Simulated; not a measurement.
**HfSiO4 (Hafnon): G0W0 under other settings**

Aim: change settings of a G0W0 run on HfSiO4 (Hafnon) and see what moves.

Main program and level: unnamed code; G0W0 on PBE, plane waves, norm-conserving pseudopotentials.

### 1. Starting point

Symmetry: I4_1/amd, No. 141, tetragonal system. Conventional cell: a = 6.572 Å, b = 6.572 Å, c = 5.963 Å, α = 90.00°, β = 90.00°, γ = 90.00°. Nearest to Hf lie 8 O at 2.11 to 2.26 Å. Nearest to Si lie 4 O at 1.62 Å. O has 1 Si at 1.62 Å and 2 Hf at 2.11 to 2.26 Å nearest. Farther neighbours and most contacts between anions are not listed.

The cell and positions come from the Crystallography Open Database and are kept as given unless a step says otherwise. Spin-orbit coupling is left out unless a step names it.

### 2. The base run: 4×4×4 mesh, 292 empty bands, screening to 100 eV, norm-conserving files

Now the one-shot GW correction: screening in the RPA, then the self-energy of the levels asked for. This step takes norm-conserving files.

Contents of input.yaml:

```yaml
crystal:
  lattice:
    - [-3.28625, 3.28625, 2.9816]
    - [3.28625, -3.28625, 2.9816]
    - [3.28625, 3.28625, -2.9816]
  atoms:
    - { symbol: Hf, position: [0.75, 0.25, 0.5] }
    - { symbol: Hf, position: [0.0, 0.0, 0.0] }
    - { symbol: Si, position: [0.25, 0.75, 0.5] }
    - { symbol: Si, position: [0.5, 0.5, 0.0] }
    - { symbol: O, position: [0.1353, 0.3198, 0.8155] }
    - { symbol: O, position: [0.0698, 0.7543, 0.6845] }
    - { symbol: O, position: [0.5043, 0.3198, 0.1845] }
    - { symbol: O, position: [0.0698, 0.3853, 0.3155] }
    - { symbol: O, position: [0.6147, 0.9302, 0.6845] }
    - { symbol: O, position: [0.6802, 0.8647, 0.1845] }
    - { symbol: O, position: [0.2457, 0.9302, 0.3155] }
    - { symbol: O, position: [0.6802, 0.4957, 0.8155] }
kpoints:
  mp_grid: { grid: [4, 4, 4] }
hamiltonian:
  xc: pbe
  pseudopotentials: { kind: nc }
scf:
  occupations: { method: fixed }
gw:
  n_empty_bands: 292
  ecut_chi: 100
  qp_bands: [v4, c4]
  qp_kpoints: band_edges
  screening: { model: contour_deformation }
```

Run with:

```console
> dft run input.yaml --threads 3 --pin off --max-ram 92160MiB --backend cuda --events-out ev --progress --plain --runs-dir out --devices 1 --max-vram 13GiB
```

Numbers of over 12 decimals in the logs are rounded to 6 here.

The log of the run:

```text
GPUs: using 1 of 1 available (devices: 1).
Engine: dft, x86_64-unknown-linux-gnu
Pseudopotentials: kind: nc
Pseudopotential: Hf, nc, valence charge 12, recommended cutoff 789.130201 eV (normal), Hf.nc.paw (PseudoDojo's, or run here from an input of PseudoDojo's: the run reads no file of this project's for it)
Pseudopotential: Si, nc, valence charge 4, recommended cutoff 489.804952 eV (normal), Si.nc.paw
Pseudopotential: O, nc, valence charge 6, recommended cutoff 1240 eV (normal), O.nc.paw
Functional definition: PBE
  parameter kappa = 0.804
  parameter beta = 0.066725
  exchange = pbe_x(kappa = kappa, mu = beta*pi^2/3)
  correlation = pbe_c(beta = beta)
device memory: the entry about to start is reckoned to put 5.0 GiB on a device that reports 48.7 GiB free (of which the cap on the GPU budget leaves the run 13.0 GiB)
GPU FFT provider: cuFFT
GPU libraries: cuBLAS 13.8.2, cuFFT 12.4.0, cuSOLVER 12.3.4
Crystal: 12 atoms, lattice volume = 128.798 Å³
Basis set: ecut = 1240 eV, 12785 PW (Γ)
Bands: 52, of which v1, the nominal top of the filled ones, is band 40 counted from 1 (39 counted from 0)
Symmetry: 16 space group operations
Space group: I41/amd (ITA 141), of the structure as read, at distance tolerance 5.1e-5 Å
k-points: 13 of 64
Non-local potential: Hf, projectors of the file, l = 0: 2, l = 1: 2, l = 2: 2, l = 3: 2
Non-local potential: Si, projectors of the file, l = 0: 2, l = 1: 2, l = 2: 2
Non-local potential: O, projectors of the file, l = 0: 2, l = 1: 2, l = 2: 1
Initial density: superposition of atomic densities (chi_scale 0.1, normalization cell, long waves kept (reshape's long-wave potential 0.02 eV rms))
Initial wavefunctions: pseudopotential atomic-orbital guess
GPU buffer pool allocated for 262144 grid points (all kernels)
GPU transforms: local potential and band sums: pruned to the plane-wave sphere, on 64×64×64
Functional: x = pbe(κ = 0.804, μ = 0.219515), c = pbe(β = 0.066725)
SCF iter   1: F=—  HF=-7035.794955 eV  |F-HF|=—  |Δ(HF+E_count)|=         —  Δρ=9.67e-2  dr2=1.21e1  ethr=3.10e-3  ⟨swp⟩=5.2  Hψ=3022  notcnv=0  defer=125
preconditioner: auto → Resta (q_TF=auto, 2.520 Å⁻¹)  ε∞=4.4  [insulator: Δε(μ)=5.539 eV  Ē_g=14.109 eV  n_scr=42 (ndim 8)  ℏωp=26.2 eV  f_vac=0.000  ε∞_Penn≈4.4]
SCF iter   2: F=—  HF=-7032.677296 eV  |F-HF|=—  |Δ(HF+E_count)|=    3.12e0  Δρ=4.18e-2  dr2=2.01e0  ethr=3.10e-3  ⟨swp⟩=2.5  Hψ=1294  notcnv=0  defer=117
SCF iter   3: F=—  HF=-7032.316240 eV  |F-HF|=—  |Δ(HF+E_count)|=   3.61e-1  Δρ=1.72e-2  dr2=3.68e-1  ethr=2.51e-3  ⟨swp⟩=3.3  Hψ=1080  notcnv=0  defer=128
SCF iter   4: F=—  HF=-7032.281630 eV  |F-HF|=—  |Δ(HF+E_count)|=   3.46e-2  Δρ=3.85e-3  dr2=1.76e-2  ethr=4.60e-4  ⟨swp⟩=2.8  Hψ=1079  notcnv=0  defer=130
[...]
Internal energy: -7032.292850 eV  (E = F + TS)
E sigma→0 (E₀):  -7032.292850 eV
Fermi energy:    8.229962 eV
--- Per-component energies (eV) ---
  E_band       = -351.419495
  E_kinetic    = 3458.040918
  E_local      = -4680.163459  (includes V_loc(G=0)·N_el)
  E_nonlocal   = -471.060717
  E_hartree    = 1494.973186
  E_xc         = -1900.561517
  E_vxc        = -1648.181318  (∫ρ·V_xc dr)
  E_ewald      = -4933.521261
  E_smearing   = -0.000000  (= −TS)
  E_closure    = 0.000000  (closes the sum)
  Σ components = -7032.292850   (vs F -7032.292850, Δ=0.00e0)
--- Band table (eV; the first three rows and the last of 13) ---
  k-point 0: bands = [... 36 lower, 7.6464, 7.6464, 7.6780, 8.2300, 14.0709, 14.3384, 14.4892, 14.5195, ... 8 higher]
  k-point 1: bands = [... 36 lower, 7.3837, 7.5064, 7.6553, 7.9851, 13.8777, 13.9291, 14.4371, 14.5042, ... 8 higher]
  k-point 2: bands = [... 36 lower, 7.3089, 7.3089, 7.6338, 7.6338, 13.6910, 13.6910, 14.8014, 14.8014, ... 8 higher]
  k-point 12: bands = [... 36 lower, 7.1311, 7.1311, 7.3533, 7.3533, 14.5305, 14.5305, 14.9083, 14.9083, ... 8 higher]
--- G₀W₀: contour deformation, 6 samples at zero and on the imaginary axis and 2 off it, 64 q-points, 292 empty bands' worth ---
  eigenvalues of the whole cell's RPA ε∞ on this k-mesh (on a slab, of 1 + 4πα/V) = 3.6843, 3.6843, 3.9125; static W/v taken at q = 0 is 0.265972
  gw.qp_kpoints: band_edges: 12 of 13 stored k-points solved, in 1 pass; an edge of the gap read off the rows below is read off those points alone
    valence top: of the k-points left out ik 12 came nearest to being solved in a further pass, in band 40 (counted from 1, as in the quasiparticle table): it holds the edge there only if its correction is more favourable than any solved in that band by at least 0.843 eV; those differ by 0.122 eV
    conduction bottom: of the k-points left out ik 12 came nearest to being solved in a further pass, in band 43 (counted from 1, as in the quasiparticle table): it holds the edge there only if its correction is more favourable than any solved in that band by at least 1.041 eV; those differ by 0.430 eV
    ik  band        ε_KS         Σx   Σc(E_QP)       V_xc       Z   E_QP_lin       E_QP  E_QP is
     0    37      7.6464   -26.7979     4.6182   -21.3215  0.7859     6.7810     6.7881  root
     0    38      7.6464   -26.7979     4.6182   -21.3215  0.7859     6.7810     6.7881  root
     0    39      7.6780   -26.2410     4.8853   -20.4069  0.7765     6.7193     6.7293  root
     0    40      8.2300   -26.6196     4.8131   -20.9403  0.7793     7.3561     7.3638  root
     0    41     14.0709   -11.8456    -5.0372   -18.1346  0.8156    15.3391    15.3227  root
     0    42     14.3384   -12.1481    -4.7280   -18.1522  0.8133    15.6310    15.6144  root
     0    43     14.4892    -9.2663    -4.1108   -14.3369  0.8402    15.4551    15.4490  root
     0    44     14.5195   -12.5250    -4.8191   -18.6430  0.8220    15.8340    15.8184  root
[...]
11    41     14.0953   -11.9244    -4.6513   -17.8037  0.8174    15.3377    15.3233  root
    11    42     14.0953   -11.9244    -4.6513   -17.8037  0.8174    15.3377    15.3233  root
    11    43     14.9066   -12.2881    -4.9027   -18.5055  0.8200    16.2380    16.2213  root
    11    44     14.9066   -12.2881    -4.9027   -18.5055  0.8200    16.2380    16.2213  root
[key lines of the parts left out:]
SCF converged after 8 iterations
Free energy (F): -7032.292850 eV
```

Wall time 1.7 min (1 × NVIDIA H100 80GB HBM3 (shared by 6 runs) with 3 threads of AMD EPYC 7R13 (Zen 3), shared host); peak memory 2.3 GiB.

Numbers from this step:

```yaml
bands_summed: 332
rpa_eps_infinity_on_this_mesh_eigenvalues: 3.684, 3.684, 3.912
plane_waves_in_the_screening_matrix: 297
q_points_in_the_mesh: 64
g0w0_gap_on_the_mesh: 7.464 eV
k_of_the_valence_top: 0, 0, 0
k_of_the_conduction_bottom: 0, 0, -0.5
starting_gap_on_the_mesh: 5.461 eV
z_at_the_valence_top: 0.7793
z_at_the_conduction_bottom: 0.8250
least_direct_g0w0_gap_on_the_computed_points: 7.959 eV
```

The gap on the mesh goes from 5.46 eV to 7.46 eV, a correction of +2.00 eV. Between the two edge states, bare exchange in place of the xc potential would open the gap by 11.48 eV, and correlation takes back 9.48 eV.

### 3. Variant: norm-conserving files, smooth pair densities

Edit input.yaml of step 2 so:

```diff
@@ -26,4 +26,4 @@
 gw:
-  n_empty_bands: 292
-  ecut_chi: 100
+  n_empty_bands: 209
+  ecut_chi: 80
   qp_bands: [v4, c4]
@@ -31 +31,2 @@
   screening: { model: contour_deformation }
+  pair_densities: pseudo
```

The log of the run:

```text
GPUs: using 1 of 1 available (devices: 1).
[...]
GPU FFT provider: cuFFT
GPU libraries: cuBLAS 13.8.2, cuFFT 12.4.0, cuSOLVER 12.3.4
Crystal: 12 atoms, lattice volume = 128.798 Å³
Basis set: ecut = 1240 eV, 12785 PW (Γ)
Bands: 52, of which v1, the nominal top of the filled ones, is band 40 counted from 1 (39 counted from 0)
[... 1 set-up line as in the run before ...]
[...]
k-points: 13 of 64
[...]
GPU buffer pool allocated for 262144 grid points (all kernels)
[...]
SCF iter   1: F=—  HF=-7035.794955 eV  |F-HF|=—  |Δ(HF+E_count)|=         —  Δρ=9.67e-2  dr2=1.21e1  ethr=3.10e-3  ⟨swp⟩=5.2  Hψ=3022  notcnv=0  defer=125
[...]
SCF iter   8: F=-7032.292850 eV  HF=-7032.292850 eV  |F-HF|=3.19e-8  |Δ(HF+E_count)|=   6.85e-7  Δρ=5.26e-6  dr2=3.14e-8  ethr=1.25e-10  ⟨swp⟩=15.3  Hψ=3918  notcnv=0
SCF 1 converged in 8 iterations: F = -7032.292850 eV  dr2 = 3.14e-8
[...]
NSCF: frozen V_eff on 13 k-points
[...]
G₀W₀ screening: q 1/13
[... further progress lines ...]
[...]
SCF converged after 8 iterations
Free energy (F): -7032.292850 eV
[...]
Internal energy: -7032.292850 eV  (E = F + TS)
E sigma→0 (E₀):  -7032.292850 eV
Fermi energy:    8.229962 eV
[...]
--- Band table (eV; the first three rows and the last of 13) ---
  k-point 0: bands = [... 36 lower, 7.6464, 7.6464, 7.6780, 8.2300, 14.0709, 14.3384, 14.4892, 14.5195, ... 8 higher]
  k-point 1: bands = [... 36 lower, 7.3837, 7.5064, 7.6553, 7.9851, 13.8777, 13.9291, 14.4371, 14.5042, ... 8 higher]
  k-point 2: bands = [... 36 lower, 7.3089, 7.3089, 7.6338, 7.6338, 13.6910, 13.6910, 14.8014, 14.8014, ... 8 higher]
  k-point 12: bands = [... 36 lower, 7.1311, 7.1311, 7.3533, 7.3533, 14.5305, 14.5305, 14.9083, 14.9083, ... 8 higher]
[...]
bands read: the sum over 249 bands ends inside a degenerate multiplet in 4 slots, whose members it reads at an even weight; the widest, k=2: bands 249 to 250 (counted from 1) at 1/2 each
[...]
0    37      7.6464   -25.8207     4.7318   -20.4204  0.7879     6.9736     6.9779  root
     0    38      7.6464   -25.8207     4.7318   -20.4204  0.7879     6.9736     6.9779  root
     0    39      7.6780   -25.5242     4.9632   -19.7744  0.7790     6.8847     6.8915  root
     0    40      8.2300   -25.8681     4.9039   -20.2787  0.7819     7.5398     7.5446  root
     0    41     14.0709    -8.2022    -5.0276   -14.7733  0.8162    15.6398    15.6144  root
     0    42     14.3384    -8.9988    -4.6979   -15.2462  0.8144    15.9128    15.8879  root
     0    43     14.4892    -7.8506    -4.0592   -12.7009  0.8410    15.2844    15.2803  root
     0    44     14.5195    -8.8690    -4.8030   -15.2344  0.8226    16.1049    16.0818  root
[...]
12    41     14.5305    -9.7517    -4.6864   -16.0700  0.8089    16.1916    16.1625  root
    12    42     14.5305    -9.7517    -4.6864   -16.0700  0.8089    16.1916    16.1625  root
    12    43     14.9083    -9.1020    -4.5838   -15.1699  0.8283    16.4111    16.3924  root
    12    44     14.9083    -9.1020    -4.5838   -15.1699  0.8283    16.4111    16.3924  root
```

It took 51 s on 1 × NVIDIA H100 80GB HBM3 (shared by 6 runs) with 3 threads; peak memory 2 GiB.

The G0W0 gap on the mesh is 7.504 eV.

Against the base:

| setting | base | variant |
| --- | --- | --- |
| empty bands | 292 | 209 |
| screening cutoff (eV) | 100 | 80 |
| pair densities | - | pseudo |

| quantity | variant | base |
| --- | --- | --- |
| starting gap on the mesh | 5.461 | 5.461 |
| G0W0 gap on the mesh | 7.504 | 7.464 |
| least direct G0W0 gap on the computed points | 7.736 | 7.959 |
| Z at the valence top | 0.782 | 0.779 |
| Z at the conduction bottom | 0.825 | 0.825 |

### 4. Summary of results

```
base                                         : 7.46 eV, 1.7 min
norm-conserving files, smooth pair densities : 7.50 eV, 51 s
```

What this shows: Norm-conserving files, smooth pair densities: the gap moves by +0.04 eV. The variant differs from the base in empty bands, screening cutoff and pair densities together, so the change can't be laid to one of them. All runs here use a coarse mesh and modest cutoffs; they test settings and are not final values. The many-body steps are scalar-relativistic: spin-orbit coupling is not in them.

[Paths, hosts, dates, memory and timing lines, banners, echoed tables and standing remarks are left out of the program output.]

[Logs are printed without paths, hosts, clocks, repeated set-up lines and the standing remarks that a program may print on its own settings, such as how far it seeks lower states.]

[Runs of the session that timed out or met a known fault of the program may be left out.]

[Cells called generated may have been cut or substituted from an entry of the Crystallography Open Database or the Materials Project.]

[Hosts, paths, dates, database ids (printed as entryN), source tags and the programs' standing remarks are cut or masked in the printed files.]
